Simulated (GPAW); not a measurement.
# A GW run on RbCl (Fm-3m) in GPAW, with inputs changed

A base run on RbCl (Fm-3m), then changed inputs.

Main program and level: GPAW 26.7.0; PBE and many-body steps on it, plane waves.

Report form: the programs' logs are mostly left out.

## Step 1: Starting point

It takes space group Fm-3m (No. 225, cubic). Conventional cell: a = 6.579 Å, b = 6.579 Å, c = 6.579 Å, α = 90.00°, β = 90.00°, γ = 90.00°. Nearest to Rb lie 6 Cl at 3.29 Å. Nearest to Cl lie 6 Rb at 3.29 Å. Farther neighbours and most contacts between anions are not listed.

As a file:

```xyz
2
Lattice="0.0000 3.2895 3.2895 3.2895 0.0000 3.2895 3.2895 3.2895 0.0000" Properties=species:S:1:pos:R:3 pbc="T T T"
Rb    0.0000    0.0000    0.0000
Cl    3.2895    3.2895    3.2895
```

The cell and positions come from the Crystallography Open Database and are kept as given unless a step says otherwise.

## Step 2: Base

This step: GPAW 26.7.0; G0W0 on PBE, plane waves, PAW.

G0W0 replaces the xc potential by the self-energy, built once from these orbitals. Only a window of levels is corrected, while the sums run over the empty bands that the input names.

File run.py:

```python
import json
import numpy as np
from gpaw.mpi import world
from gpaw.response.g0w0 import G0W0

gw = G0W0('full.gpw',
    filename='gw',
    kpts=[0],
    bands=(6, 10),
    ecut=105,
    nbands=173,
    integrate_gamma='WS',
    ppa=True)
gw.calculate()
res = {mode: {k: v for k, v in r.items() if k != 'sigma_eskwn'}
       for mode, r in gw.all_results.items()}

if world.rank == 0:
    with open('result.json', 'w') as f:
        json.dump(res, f, default=lambda x: x.tolist())
```

Command:

```
> mpirun -n 8 gpaw python run.py
```

It took 27 s on 8 MPI ranks of Intel Xeon 6975P-C (Granite Rapids), shared host; peak memory 2.3 GiB; 3.6 min of CPU time.

Numbers from this step:

```yaml
g0w0_gap_on_the_points_computed: 7.568 eV
least_direct_g0w0_gap_on_the_computed_points: 7.568 eV
z_at_the_valence_top: 0.7918
z_at_the_conduction_bottom: 0.8815
starting_gap_on_the_mesh: 5.005 eV
k_of_the_valence_top: 0, 0, 0
k_of_the_conduction_bottom: 0, 0, 0
```

The gap on the mesh goes from 5.01 eV to 7.57 eV, a correction of +2.56 eV.

## Step 3: Fewer bands

run.py: that of step 2 with these lines changed.

```diff
@@ -9,4 +9,4 @@
     bands=(6, 10),
-    ecut=105,
-    nbands=173,
+    ecut=140,
+    nbands=12,
     integrate_gamma='WS',
```

Command:

```
> mpirun -n 8 gpaw python run.py
```

Run time: 13 s. Hardware: 8 MPI ranks; peak memory 2.2 GiB.

Numbers from this step:

```
G0W0 gap on the points computed              : 8.517 eV
least direct G0W0 gap on the computed points : 8.517 eV
Z at the valence top                         : 0.8269
Z at the conduction bottom                   : 0.9011
starting gap on the mesh                     : 5.005 eV
k of the valence top                         : 0, 0, 0
k of the conduction bottom                   : 0, 0, 0
```

## Step 4: Point off the mesh

run.py: that of step 3 with these lines changed.

```diff
@@ -7,6 +7,6 @@
     filename='gw',
-    kpts=[0],
+    kpts=[[0.137, 0.291, 0]],
     bands=(6, 10),
     ecut=140,
-    nbands=12,
+    nbands=267,
     integrate_gamma='WS',
```

Command:

```
> mpirun -n 8 gpaw python run.py
```

It took 13 s on 8 MPI ranks; peak memory 1.2 GiB.

The run stopped with an error after 13 s.

The program's words: ValueError: Could not find k-point: [0.137, 0.291, 0]

The fault put into this input: point off the mesh.

## Step 5: The runs together

Times are wall times on 8 MPI ranks of Intel Xeon 6975P-C (Granite Rapids), shared host, good to a factor of about two.

| run | mesh | bands | screening cutoff (eV) | DFT gap (eV) | gap on the mesh (eV) | direct (eV) | time |
| --- | --- | --- | --- | --- | --- | --- | --- |
| base | 4×4×4 | 173 | 105 | 5.005 | 7.568 | 7.568 | 27 s |
| fewer bands | 4×4×4 | 12 | 140 | 5.005 | 8.517 | 8.517 | 13 s |

## Step 6: Outcome

```json
{
 "base": "7.568 eV",
 "fewer bands": "8.517 eV",
 "known limits": "not at the basis limit; no spin-orbit coupling"
}
```

Fewer bands: +0.949 eV against base (keys changed: ecut_chi and nbands; the shift is their joint effect). Bands and cutoff are finite, so the gap is not at the basis limit. The miss can reach some tenths of an eV and take either sign; the mesh is an error of its own. These stock PAW sets were not made for GW. In the G0W0 runs levels were corrected at 1 k point alone, so a gap called «on the mesh» is the least over those, and an edge elsewhere would be missed. The many-body steps are scalar-relativistic: spin-orbit coupling is not in them.

[Paths, hosts, dates, memory and timing lines, banners, echoed tables and standing remarks are left out of the program output.]

[Logs are printed without paths, hosts, clocks, repeated set-up lines and the standing remarks that a program may print on its own settings, such as how far it seeks lower states.]

[Runs of the session that timed out or met a known fault of the program may be left out.]

[Hosts, paths, dates, database ids (printed as entryN), source tags and the programs' standing remarks are cut or masked in the printed files.]
